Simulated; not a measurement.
**SiBi2O5 (Cmc2_1): H_O, q = +2**

One charge state (+2) of a hydrogen on a lattice site in SiBi2O5 (Cmc2_1), run in a cell of 64 host atoms with 1 O taken out and 1 H put in.

Program: an electronic-structure code. Level of theory: plane-wave PAW DFT, PBEsol; relaxation and single points of a defect supercell at fixed charge in a uniform background. Results are calculated unless marked as measured.

## Step 1: Starting point

The cell holds 64 atoms: 8 Si, 16 Bi, 39 O and 1 H. Cell: a = 10.655 Å, b = 10.961 Å, c = 8.065 Å, α = 109.9°, β = 90.0°, γ = 90.0°. It derives from SiBi2O5 (space group Cmc2_1). Nearest the centre at fractional (0.492, 0.621, 0.501): H23 at 0.00 Å, Bi22 at 2.18 Å, Bi36 at 2.26 Å, Bi19 at 2.31 Å, Bi53 at 2.49 Å, O57 at 2.67 Å, O25 at 2.67 Å, O26 at 2.74 Å. The cell carries charge +2.

Screening for the image-charge correction: ε∞ = (4.57, 5.22, 5.26), ε0 = (17.71, 36.94, 38.67), computed on the host (DFPT, PBEsol).

The cell's shortest repeat is 8.1 Å.

Spin is on, and the cell's moment is fixed at 1 μB.

## Step 2: Geometry, PBEsol

Each atom starts 0.08 Å or so off its site in a random direction. Forces are taken at one point at (¼, ¼, ¼). The cell holds 2 electrons fewer than the neutral one, with a uniform background that keeps it neutral on the whole. The electron count is odd, so at least one spin is unpaired; this run locks the moment at 1 μB.

Input file qp2_M1.relax/input.yaml:

```yaml
crystal:
  lattice:
    - [0.0, 0.0, -10.65471664]
    - [0.0, 10.96114708, 0.0]
    - [7.58560183, -2.74028677, 0.0]
  atoms:
    - { symbol: Si, position: [0.09979306, 0.16058631, 0.0] }
    - { symbol: Si, position: [0.34979306, 0.33941369, 0.0] }
    - { symbol: Bi, position: [0.37758924, 0.02779022, 0.66926942] }
    - { symbol: Bi, position: [0.12758924, 0.47220978, 0.33073058] }
    - { symbol: Bi, position: [0.12758924, 0.30684449, 0.66926942] }
    - { symbol: Bi, position: [0.37758924, 0.19315551, 0.33073058] }
    - { symbol: O, position: [0.49242839, 0.1206775, 0.50094877] }
    - { symbol: O, position: [0.24242839, 0.3793225, 0.49905123] }
    - { symbol: O, position: [0.24242839, 0.12979689, 0.50094877] }
    - { symbol: O, position: [0.49242839, 0.37020311, 0.49905123] }
    - { symbol: O, position: [0.08770652, 0.04099567, 0.81619981] }
    - { symbol: O, position: [0.33770652, 0.45900433, 0.18380019] }
    - { symbol: O, position: [0.48575963, 0.26527088, 0.0] }
    - { symbol: O, position: [0.23575963, 0.23472912, 0.0] }
    - { symbol: O, position: [0.08770652, 0.13289577, 0.18380019] }
    - { symbol: O, position: [0.33770652, 0.36710423, 0.81619981] }
    - { symbol: Si, position: [0.09979306, 0.66058631, 0.0] }
    - { symbol: Si, position: [0.34979306, 0.83941369, 0.0] }
    - { symbol: Bi, position: [0.37758924, 0.52779022, 0.66926942] }
    - { symbol: Bi, position: [0.12758924, 0.97220978, 0.33073058] }
    - { symbol: Bi, position: [0.12758924, 0.80684449, 0.66926942] }
    - { symbol: Bi, position: [0.37758924, 0.69315551, 0.33073058] }
    - { symbol: H, position: [0.49242839, 0.6206775, 0.50094877] }
    - { symbol: O, position: [0.24242839, 0.8793225, 0.49905123] }
    - { symbol: O, position: [0.24242839, 0.62979689, 0.50094877] }
    - { symbol: O, position: [0.49242839, 0.87020311, 0.49905123] }
    - { symbol: O, position: [0.08770652, 0.54099567, 0.81619981] }
    - { symbol: O, position: [0.33770652, 0.95900433, 0.18380019] }
    - { symbol: O, position: [0.48575963, 0.76527088, 0.0] }
    - { symbol: O, position: [0.23575963, 0.73472912, 0.0] }
    - { symbol: O, position: [0.08770652, 0.63289577, 0.18380019] }
    - { symbol: O, position: [0.33770652, 0.86710423, 0.81619981] }
    - { symbol: Si, position: [0.59979306, 0.16058631, 0.0] }
    - { symbol: Si, position: [0.84979306, 0.33941369, 0.0] }
    - { symbol: Bi, position: [0.87758924, 0.02779022, 0.66926942] }
    - { symbol: Bi, position: [0.62758924, 0.47220978, 0.33073058] }
    - { symbol: Bi, position: [0.62758924, 0.30684449, 0.66926942] }
    - { symbol: Bi, position: [0.87758924, 0.19315551, 0.33073058] }
    - { symbol: O, position: [0.99242839, 0.1206775, 0.50094877] }
    - { symbol: O, position: [0.74242839, 0.3793225, 0.49905123] }
    - { symbol: O, position: [0.74242839, 0.12979689, 0.50094877] }
    - { symbol: O, position: [0.99242839, 0.37020311, 0.49905123] }
    - { symbol: O, position: [0.58770652, 0.04099567, 0.81619981] }
    - { symbol: O, position: [0.83770652, 0.45900433, 0.18380019] }
    - { symbol: O, position: [0.98575963, 0.26527088, 0.0] }
    - { symbol: O, position: [0.73575963, 0.23472912, 0.0] }
    - { symbol: O, position: [0.58770652, 0.13289577, 0.18380019] }
    - { symbol: O, position: [0.83770652, 0.36710423, 0.81619981] }
    - { symbol: Si, position: [0.59979306, 0.66058631, 0.0] }
    - { symbol: Si, position: [0.84979306, 0.83941369, 0.0] }
    - { symbol: Bi, position: [0.87758924, 0.52779022, 0.66926942] }
    - { symbol: Bi, position: [0.62758924, 0.97220978, 0.33073058] }
    - { symbol: Bi, position: [0.62758924, 0.80684449, 0.66926942] }
    - { symbol: Bi, position: [0.87758924, 0.69315551, 0.33073058] }
    - { symbol: O, position: [0.99242839, 0.6206775, 0.50094877] }
    - { symbol: O, position: [0.74242839, 0.8793225, 0.49905123] }
    - { symbol: O, position: [0.74242839, 0.62979689, 0.50094877] }
    - { symbol: O, position: [0.99242839, 0.87020311, 0.49905123] }
    - { symbol: O, position: [0.58770652, 0.54099567, 0.81619981] }
    - { symbol: O, position: [0.83770652, 0.95900433, 0.18380019] }
    - { symbol: O, position: [0.98575963, 0.76527088, 0.0] }
    - { symbol: O, position: [0.73575963, 0.73472912, 0.0] }
    - { symbol: O, position: [0.58770652, 0.63289577, 0.18380019] }
    - { symbol: O, position: [0.83770652, 0.86710423, 0.81619981] }
  host:
    repeats: [2, 2, 1]
    atoms:
      - { symbol: Si, position: [0.19958612, 0.32117263, 0.0] }
      - { symbol: Si, position: [0.69958612, 0.67882737, 0.0] }
      # ... 14 more atoms of the perfect host
total_charge: 2
basis:
  ecutwfc: 420
  xc_grid: 2
hamiltonian:
  xc: pbesol
kpoints:
  mp_grid: { grid: [1, 1, 1], shift: [0.25, 0.25, 0.25] }
magnetization:
  spin_polarized: true
  initial_magnetization: 1
  spin_locking: { lock_magnetization: hard }
scf:
  occupations: { method: fixed }
  max_iter: 100
output:
  forces: true
  charged_corrections:
    epsilon: [4.57, 5.22, 5.26]
    static_epsilon: [17.71, 36.94, 38.67]
    defect_position: [0.492498, 0.619727, 0.500303]
relax:
  f_tol: 0.02
  max_steps: 80
  random_displacement: { amplitude: 0.08, seed: 5930 }
checkpoint:
  write: "../qp2_M1.relax.run"
  compress: false
  write_wavefunctions: true
  write_every: 100000
```

On the command line:

```console
$ dft run input.yaml --threads 4 --pin off --max-ram 6594MiB --backend cpu --events-out ev --progress --plain --runs-dir out
```

Numbers of over 12 decimals in the logs are rounded to 6 here.

Log:

```text
[... repeated set-up lines and file paths are left out, and long positions are rounded to six places ...]
Engine: dft, x86_64-unknown-linux-gnu
Pseudopotentials: kind: paw
Pseudopotential: Si, paw, valence charge 4, recommended cutoff 420 eV (normal), Si.paw
Pseudopotential: Bi, paw, valence charge 15, recommended cutoff 420 eV (normal), Bi.paw
Pseudopotential: O, paw, valence charge 6, recommended cutoff 420 eV (normal), O.paw
Pseudopotential: H, paw, valence charge 1, recommended cutoff 420 eV (normal), H.paw
Functional definition: PBEsol
  exchange = pbesol_x
  correlation = pbesol_c
Crystal: 64 atoms, lattice volume = 885.907 Å³
Basis set: ecut = 420 eV, 17341 PW (Γ), exchange–correlation on 144×150×108 points (8 copies of the dense FFT grid, shifted against one another)
Bands: 317, of which v1, the nominal top of the filled ones, is band 253 counted from 1 (252 counted from 0)
Symmetry: 1 space group operations
k-points: 1
Non-local potential: Si, projectors of the file, l = 0: 2, l = 1: 2, l = 2: 2
Non-local potential: Bi, projectors of the file, l = 0: 2, l = 1: 2, l = 2: 2, l = 3: 2
Non-local potential: O, projectors of the file, l = 0: 2, l = 1: 2, l = 2: 1
Non-local potential: H, projectors of the file, l = 0: 2, l = 1: 1
PAW form: soft (Blöchl's): semilocal exchange-correlation on the pseudo side does not see the compensation charge
PAW frozen core: Si, regenerated for the run's functional, and the local potential with it (the file was generated under x = pbe(κ = 0.804, μ = 0.219515), c = pbe(β = 0.066725))
PAW frozen core: Bi, regenerated for the run's functional, and the local potential with it (the file was generated under x = pbe(κ = 0.804, μ = 0.219515), c = pbe(β = 0.066725))
PAW frozen core: O, regenerated for the run's functional, and the local potential with it (the file was generated under x = pbe(κ = 0.804, μ = 0.219515), c = pbe(β = 0.066725))
PAW one-centre angular grid: Si, 110 points (default); XC on 64 Gauss nodes
PAW one-centre angular grid: Bi, 590 points (default); XC on 64 Gauss nodes
PAW one-centre angular grid: O, 110 points (default); XC on 64 Gauss nodes
PAW one-centre angular grid: H, 110 points (default); XC on 64 Gauss nodes
Initial density: superposition of atomic densities (chi_scale 0.1, normalization cell, long waves kept (reshape's long-wave potential 0.49 eV rms))
Starting moments: Σ|m| = 1 μB on 64 of 64 sites
Initial wavefunctions: pseudopotential atomic-orbital guess
Functional: x = pbesol(κ = 0.804, μ = 0.123457), c = pbesol(β = 0.046)
SCF iter   1: F=—  HF=-222780.321095 eV  |F-HF|=—  |Δ(HF+E_count)|=         —  Δρ=3.66e-2 (↑3.65e-2 ↓3.66e-2)  dr2=5.07e1  dr2_m=5.36e-2  M=1.000 μB ∫|m|=1.038 μB  β_m=0.30  ethr=3.10e-3  ⟨swp⟩=5.0  Hψ=1910  notcnv=0  defer=122
preconditioner: auto → Resta (q_TF=auto, 2.484 Å⁻¹)  ε∞=3.3  [insulator: Δε(μ)=0.074 eV  Ē_g=18.311 eV  n_scr=230 (ndim 8)  ℏωp=28.0 eV  f_vac=0.006  ε∞_Penn≈3.3]
spin=Collinear: Resta preconditioning applied to the charge; magnetization (m = ρ↑ − ρ↓) channel mixes plain (no charge-response kernel on spin).
SCF iter   2: F=—  HF=-222770.462621 eV  |F-HF|=—  |Δ(HF+E_count)|=    9.86e0  Δρ=2.21e-2 (↑2.18e-2 ↓2.21e-2)  dr2=1.64e1  dr2_m=2.16e-2  M=1.000 μB ∫|m|=1.043 μB  β_m=0.46  ethr=3.10e-3  ⟨swp⟩=2.0  Hψ=1005  notcnv=0  defer=121
SCF iter   3: F=—  HF=-222766.624418 eV  |F-HF|=—  |Δ(HF+E_count)|=    3.84e0  Δρ=1.13e-2 (↑8.63e-3 ↓1.13e-2)  dr2=3.41e0  dr2_m=7.65e-2  M=1.000 μB ∫|m|=1.106 μB  β_m=0.52  ethr=3.10e-3  ⟨swp⟩=4.0  Hψ=1030  notcnv=0  defer=125
SCF iter   4: F=—  HF=-222766.476369 eV  |F-HF|=—  |Δ(HF+E_count)|=   1.48e-1  Δρ=8.80e-3 (↑5.14e-3 ↓8.80e-3)  dr2=2.19e0  dr2_m=5.32e-2  M=1.000 μB ∫|m|=1.117 μB  β_m=0.46  ethr=6.75e-4  ⟨swp⟩=2.0  Hψ=766  notcnv=0  defer=125
SCF iter   5: F=—  HF=-222766.246295 eV  |F-HF|=—  |Δ(HF+E_count)|=   2.30e-1  Δρ=3.39e-3 (↑1.88e-3 ↓3.39e-3)  dr2=2.34e-1  dr2_m=1.28e-2  M=1.000 μB ∫|m|=1.103 μB  β_m=0.51  ethr=4.33e-4  ⟨swp⟩=2.0  Hψ=663  notcnv=0  defer=125
SCF iter   6: F=—  HF=-222766.255156 eV  |F-HF|=—  |Δ(HF+E_count)|=   8.86e-3  Δρ=2.46e-3 (↑1.43e-3 ↓2.46e-3)  dr2=1.43e-1  dr2_m=6.45e-3  M=1.000 μB ∫|m|=1.101 μB  β_m=0.48  ethr=4.63e-5  ⟨swp⟩=3.0  Hψ=806  notcnv=0  defer=125
SCF iter   7: F=—  HF=-222766.253583 eV  |F-HF|=—  |Δ(HF+E_count)|=   1.57e-3  Δρ=9.54e-4 (↑7.39e-4 ↓9.54e-4)  dr2=2.65e-2  dr2_m=5.97e-4  M=1.000 μB ∫|m|=1.105 μB  β_m=0.51  ethr=2.82e-5  ⟨swp⟩=2.0  Hψ=705  notcnv=0  defer=125
SCF iter   8: F=—  HF=-222766.256994 eV  |F-HF|=—  |Δ(HF+E_count)|=   3.41e-3  Δρ=5.84e-4 (↑3.40e-4 ↓5.84e-4)  dr2=9.39e-3  dr2_m=3.23e-4  M=1.000 μB ∫|m|=1.107 μB  β_m=0.48  ethr=5.24e-6  ⟨swp⟩=2.0  Hψ=805  notcnv=0  defer=125
SCF iter   9: F=—  HF=-222766.259633 eV  |F-HF|=—  |Δ(HF+E_count)|=   2.64e-3  Δρ=2.32e-4 (↑1.50e-4 ↓2.32e-4)  dr2=1.34e-3  dr2_m=4.95e-5  M=1.000 μB ∫|m|=1.109 μB  β_m=0.60  ethr=1.86e-6  ⟨swp⟩=1.5  Hψ=635  notcnv=0  defer=125
SCF iter  10: F=—  HF=-222766.260722 eV  |F-HF|=—  |Δ(HF+E_count)|=   1.09e-3  Δρ=1.50e-4 (↑1.08e-4 ↓1.50e-4)  dr2=7.26e-4  dr2_m=1.46e-5  M=1.000 μB ∫|m|=1.109 μB  β_m=0.56  ethr=2.65e-7  ⟨swp⟩=2.0  Hψ=803  notcnv=0  defer=125
SCF iter  11: F=—  HF=-222766.260920 eV  |F-HF|=—  |Δ(HF+E_count)|=   1.98e-4  Δρ=5.70e-5 (↑3.69e-5 ↓5.70e-5)  dr2=8.21e-5  dr2_m=2.95e-6  M=1.000 μB ∫|m|=1.109 μB  β_m=0.56  ethr=1.44e-7  ⟨swp⟩=2.0  Hψ=798  notcnv=0  defer=125
SCF iter  12: F=—  HF=-222766.260970 eV  |F-HF|=—  |Δ(HF+E_count)|=   5.02e-5  Δρ=3.04e-5 (↑2.00e-5 ↓3.04e-5)  dr2=2.58e-5  dr2_m=9.12e-7  M=1.000 μB ∫|m|=1.110 μB  β_m=0.54  ethr=1.63e-8  ⟨swp⟩=2.0  Hψ=798  notcnv=0  defer=125
SCF iter  13: F=—  HF=-222766.260980 eV  |F-HF|=—  |Δ(HF+E_count)|=   1.01e-5  Δρ=1.45e-5 (↑9.55e-6 ↓1.45e-5)  dr2=5.32e-6  dr2_m=2.19e-7  M=1.000 μB ∫|m|=1.109 μB  β_m=0.59  ethr=1.98e-9  ⟨swp⟩=3.0  Hψ=1488  notcnv=0
SCF iter  14: F=-222766.260983 eV  HF=-222766.260983 eV  |F-HF|=2.15e-9  |Δ(HF+E_count)|=   2.85e-6  Δρ=7.12e-6 (↑5.28e-6 ↓7.12e-6)  dr2=1.46e-6  dr2_m=2.51e-8  M=1.000 μB ∫|m|=1.109 μB  ethr=1.05e-9  ⟨swp⟩=3.0  Hψ=1366  notcnv=0
SCF 1 converged in 14 iterations: F = -222766.260983 eV  dr2 = 1.46e-6
  greatest PAW one-centre occupation: 0.992 electrons in one spin orbital (limit 2), on the Bi atom at site 53 (counted from 0), in its partial waves of l = 2
relax step   1: F+E_penalty+E_count = -222766.26098322 eV  Δ(F+E_penalty+E_count) = +0.000e0 eV  max|allowed force component| = 5.384e0 eV/Å  Δτ_max = 0.0000 Å  (14 SCF iters, dr2 threshold 1.00e-5 eV, accepted)
[... the SCF cycles and remarks between the steps are left out from here to the last step ...]
[...]
relax step  10: F+E_penalty+E_count = -222769.63526371 eV  Δ(F+E_penalty+E_count) = -1.983e-3 eV  max|allowed force component| = 3.184e-2 eV/Å  Δτ_max = 0.0197 Å  (9 SCF iters, dr2 threshold 3.77e-6 eV, accepted)
relax step  11: F+E_penalty+E_count = -222769.63594790 eV  Δ(F+E_penalty+E_count) = -6.842e-4 eV  max|allowed force component| = 2.160e-2 eV/Å  Δτ_max = 0.0088 Å  (10 SCF iters, accepted)
relax step  12: F+E_penalty+E_count = -222769.63598929 eV  Δ(F+E_penalty+E_count) = -4.139e-5 eV  max|allowed force component| = 2.124e-2 eV/Å  Δτ_max = 0.0043 Å  (9 SCF iters, accepted)
SCF iter   1: F=—  HF=-222769.635129 eV  |F-HF|=—  |Δ(HF+E_count)|=         —  Δρ=1.00e-4 (↑8.65e-5 ↓1.00e-4)  dr2=2.38e-4  dr2_m=4.11e-6  M=1.000 μB ∫|m|=1.103 μB  β_m=0.30  ethr=4.83e-7  ⟨swp⟩=4.0  Hψ=1211  notcnv=0  defer=125
SCF iter   2: F=—  HF=-222769.635106 eV  |F-HF|=—  |Δ(HF+E_count)|=   2.24e-5  Δρ=6.54e-5 (↑5.91e-5 ↓6.54e-5)  dr2=9.49e-5  dr2_m=1.02e-6  M=1.000 μB ∫|m|=1.103 μB  β_m=0.39  ethr=4.72e-8  ⟨swp⟩=1.0  Hψ=676  notcnv=0  defer=121
SCF iter   3: F=—  HF=-222769.636170 eV  |F-HF|=—  |Δ(HF+E_count)|=   1.06e-3  Δρ=5.03e-5 (↑3.78e-5 ↓5.03e-5)  dr2=5.34e-5  dr2_m=1.71e-6  M=1.000 μB ∫|m|=1.103 μB  β_m=0.48  ethr=1.88e-8  ⟨swp⟩=2.5  Hψ=757  notcnv=0  defer=121
SCF iter   4: F=—  HF=-222769.636164 eV  |F-HF|=—  |Δ(HF+E_count)|=   5.53e-6  Δρ=2.35e-5 (↑1.40e-5 ↓2.35e-5)  dr2=1.30e-5  dr2_m=4.57e-7  M=1.000 μB ∫|m|=1.103 μB  β_m=0.44  ethr=1.06e-8  ⟨swp⟩=2.0  Hψ=878  notcnv=0  defer=121
SCF iter   5: F=—  HF=-222769.636163 eV  |F-HF|=—  |Δ(HF+E_count)|=   1.03e-6  Δρ=7.25e-6 (↑6.00e-6 ↓7.25e-6)  dr2=1.81e-6  dr2_m=2.78e-8  M=1.000 μB ∫|m|=1.103 μB  β_m=0.51  ethr=2.58e-9  ⟨swp⟩=2.0  Hψ=673  notcnv=0  defer=121
SCF iter   6: F=—  HF=-222769.636163 eV  |F-HF|=—  |Δ(HF+E_count)|=   3.23e-8  Δρ=5.48e-6 (↑3.15e-6 ↓5.48e-6)  dr2=7.48e-7  dr2_m=2.72e-8  M=1.000 μB ∫|m|=1.103 μB  β_m=0.44  ethr=3.59e-10  ⟨swp⟩=2.0  Hψ=780  notcnv=0  defer=121
iter 7 did not close the SCF: its close was put off for a magnetic moment that had not settled (scf_convergence_deferred on its scf_iter line)
SCF iter   7: F=-222769.636163 eV  HF=-222769.636163 eV  |F-HF|=4.86e-9  |Δ(HF+E_count)|=   6.63e-8  Δρ=1.18e-6 (↑1.03e-6 ↓1.18e-6)  dr2=3.12e-8  dr2_m=1.58e-9  M=1.000 μB ∫|m|=1.103 μB  β_m=0.54  ethr=1.98e-11  ⟨swp⟩=3.0  Hψ=1840  notcnv=0
SCF iter   8: F=-222769.636163 eV  HF=-222769.636163 eV  |F-HF|=4.07e-9  |Δ(HF+E_count)|=   1.10e-8  Δρ=7.52e-7 (↑6.22e-7 ↓7.52e-7)  dr2=1.47e-8  dr2_m=4.36e-10  M=1.000 μB ∫|m|=1.103 μB  ethr=6.17e-12  ⟨swp⟩=1.0  Hψ=1436  notcnv=0
SCF 13 converged in 8 iterations: F = -222769.636163 eV  dr2 = 1.47e-8
relax step  13: F+E_penalty+E_count = -222769.63616309 eV  Δ(F+E_penalty+E_count) = -1.738e-4 eV  max|allowed force component| = 7.032e-3 eV/Å  Δτ_max = 0.0029 Å  (8 SCF iters, accepted)
NSCF: frozen V_eff on 1 k-points
the band table was solved once a step of the walk had ended and its energy, with any forces and stress, was formed, with the checks that follow a solve (2722 applications of the Hamiltonian). They found nothing against the state; [...]
SCF converged after 8 iterations
Stability checked in part: among states of this total moment the steps that led to this state did not find it unstable. No probe was made; neither looks for a lower state of another moment (fixed_total_moment; see scf.lower_state_search)
Magnetization: 1.0000 μB (253.0000 up, 252.0000 down)
Absolute magnetization: 1.0971 μB (∫|ρ↑−ρ↓|, with the PAW one-centre terms)
Spin contamination: 0.0005 ħ² per cell (⟨S²⟩ above its minimum at these occupations)
Per-site moments (μB) at R_I (Å): [(-0.00020074, 0.667983), (-0.00016937, 0.666671), (0.00325105, 0.906151), [... 61 left out ...]
Free energy (F): -222769.636163 eV
Harris-Foulkes:  -222769.636163 eV  (|F-HF|=4.07e-9)
Internal energy: -222769.636163 eV  (E = F + TS)
E sigma→0 (E₀):  -222769.636163 eV
Fermi energy:    8.172138 (↑ 8.172138, ↓ 8.168559) eV
--- Per-component energies (eV) ---
  E_band       = -1551.587199
  E_kinetic    = 12025.182244
  E_local      = -39140.829673  (includes V_loc(G=0)·N_el)
  E_nonlocal   = 11140.971632
  E_hartree    = 13402.469690
  E_xc         = -5698.344828
  E_vxc        = -6344.806642  (∫ρ·V_xc dr)
  E_paw        = -178100.227796  (= ΣΔE_a)
  E_vpaw       = -6037.131546  (= ΣTr[D̂ρ^β])
  E_aug_tail   = 0.087313  (compensation charges beyond the density's cutoff)
  E_ewald      = -36402.009495
  E_core_change = 3.064749  (= ΣΔE_core)
  E_smearing   = -0.000000  (= −TS)
  E_closure    = 0.000000  (closes the sum)
  E_deformation_potential = 31.892368  (in the stress; not in F)
  Σ components = -222769.636163   (vs F -222769.636163, Δ=0.00e0)
--- Forces (eV/Å), atoms counted from 1 ---
  atom   1  Si    -0.00703219     0.00362172     0.00050120
  atom   2  Si    -0.00116369    -0.00034486    -0.00114592
  [... 7 atoms left out ...]
  atom  10  O      0.00214955     0.00174613     0.00054411
  [... 8 atoms left out ...]
  atom  19  Bi    -0.00341541    -0.00201410    -0.00308761
  [... 2 atoms left out ...]
  atom  22  Bi     0.00020778    -0.00018399    -0.00318619
  atom  23  H      0.00145740     0.00003344     0.00402098
  [... 1 atom left out ...]
  atom  25  O      0.00072120     0.00100143    -0.00208791
  atom  26  O      0.00083021     0.00014372    -0.00018148
  [... 9 atoms left out ...]
  atom  36  Bi    -0.00029634     0.00019001    -0.00084983
  [... 16 atoms left out ...]
  atom  53  Bi    -0.00066370    -0.00240210    -0.00076795
  [... 3 atoms left out ...]
  atom  57  O      0.00143586    -0.00020358     0.00051668
  [... 5 atoms left out ...]
  atom  63  O      0.00053548    -0.00012706     0.00064699
  [... 1 atom left out ...]
  max |Σ_I F_I| component: 1.97e-5 eV/Å
--- Charged-cell corrections in eV (Makov–Payne, q = +2.000 e, ε = [17.710, 36.940, 38.670]) ---
  F (periodic)     = -222769.636163  (uncorrected; the corrections below are reported, never added to it)
  E_corr1          = +0.290426  (monopole, q²α_M/2ε̄L, of the cell on which ε is isotropic)
  F Makov-Payne    = -222769.345737  (F + E_corr1; no measured alignment; for a localised charge, not one spread in a band: unchecked)
  no potential alignment in this run, which stands beside a crystal: run the host's input off dft write-host-input, and read the two finished runs by dft place-levels (neither reads a slab, a wire or a sheet, whose cell leaves a vacuum)
--- Band table (eV) ---
  k-point 0 ↑: bands = ["-13.5020", "-13.4852", "-13.4661", "-13.4504", [... 309 left out ...] "17.5559", "17.6657", "17.7472", "17.8201"]
  k-point 0 ↓: bands = ["-13.4985", "-13.4812", "-13.4627", "-13.4447", [... 309 left out ...] "17.5622", "17.6745", "17.7556", "17.8274"]
--- Relaxed structure (13 steps of the walk, 12 accepted, 0 SCFs on fresh bases) ---
  F+E_penalty+E_count = -222769.63616309 eV   max|allowed force component| = 7.032e-3 eV/Å
  atoms:
    - { symbol: Si, position: [0.100752, 0.161200, -0.000117] }
    - { symbol: Si, position: [0.350209, 0.339545, 0.000457] }
    [... 7 atoms left out ...]
    - { symbol: O, position: [0.491194, 0.373220, 0.500183] }
    [... 8 atoms left out ...]
    - { symbol: Bi, position: [0.373564, 0.518515, 0.681434] }
    [... 2 atoms left out ...]
    - { symbol: Bi, position: [0.381621, 0.691842, 0.331241] }
    - { symbol: H, position: [0.485385, 0.616316, 0.476884] }
    [... 1 atom left out ...]
    - { symbol: O, position: [0.244076, 0.629366, 0.502825] }
    - { symbol: O, position: [0.494110, 0.867486, 0.500891] }
    [... 9 atoms left out ...]
    - { symbol: Bi, position: [0.636056, 0.470093, 0.321903] }
    [... 16 atoms left out ...]
    - { symbol: Bi, position: [0.633979, 0.818122, 0.681906] }
    [... 3 atoms left out ...]
    - { symbol: O, position: [0.734827, 0.631301, 0.502029] }
    [... 5 atoms left out ...]
    - { symbol: O, position: [0.590066, 0.633410, 0.184820] }
    [... 1 atom left out ...]
```

Elapsed: 2.9 min, on 4 threads of Intel Xeon 6975P-C (Granite Rapids), shared host; peak memory 3.2 GiB.

(Part 1 of 2 ends here.)

[Logs are printed without paths, hosts, clocks, repeated set-up lines and the standing remarks that a program may print on its own settings, such as how far it seeks lower states.]

[Hosts, paths, dates, database ids (printed as entryN), source tags and the programs' standing remarks are cut or masked in the printed files.]

[A defect's name tells the site on which it was built; relaxed atoms can leave that site.]

[For some hosts the program warned that the k-mesh of the response run may be too coarse for force constants and the static dielectric constant; such warnings are not shown here.]
